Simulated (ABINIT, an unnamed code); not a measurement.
An input for ABINIT 10.8.3.22 (patched build) (KZnF3 (Pm-3m)):

```
acell 3*1.0 Angstrom
rprim 
  4.050000000000 0.000000000000 0.000000000000
  0.000000000000 4.050000000000 0.000000000000
  0.000000000000 0.000000000000 4.050000000000
ntypat 3
znucl 19 30 9
natom 5
typat 1 2 3 3 3
xred 
  0.000000000000 0.000000000000 0.000000000000
  0.500000000000 0.500000000000 0.500000000000
  0.500000000000 0.500000000000 0.000000000000
  0.000000000000 0.500000000000 0.500000000000
  0.500000000000 0.000000000000 0.500000000000
pp_dirpath "pseudos"
pseudos "K.upf, Zn.upf, F.upf"
ecut 36
ngkpt 6 6 6
nshiftk 1
shiftk 0 0 0
kptopt 1
chksymbreak 0
nband 31
occopt 1
tolvrs 1e-10
nstep 60
prtwf 0
optforces 0
optstress 0
indata_prefix "in"
outdata_prefix "out"
tmpdata_prefix "tmp"
```

```sh
abinit run.abi > log
```

Question: How long will it take on 1 MPI rank of Arm Neoverse V1, shared host, and how much memory?

It took 2.3 min; on shared hardware allow 69 s to 4.6 min. Peak host memory was 0.11 GiB.

[Paths, hosts, dates, memory and timing lines, banners, echoed tables and standing remarks are left out of the program output.]

[Logs are printed without paths, hosts, clocks, repeated set-up lines and the standing remarks that a program may print on its own settings, such as how far it seeks lower states.]

[Runs of the session that timed out or met a known fault of the program may be left out.]

[Hosts, paths, dates, database ids (printed as entryN), source tags and the programs' standing remarks are cut or masked in the printed files.]

[G0W0 gaps are taken among the corrected bands and points alone; a level outside them can change the order at an edge.]

[Where the unnamed code stands beside ABINIT at settings called matched, ABINIT's density can come from a denser mesh and the files from another edition; pairs whose starting gaps differed by over 0.03 eV were left out, so agreement reads better than it is.]
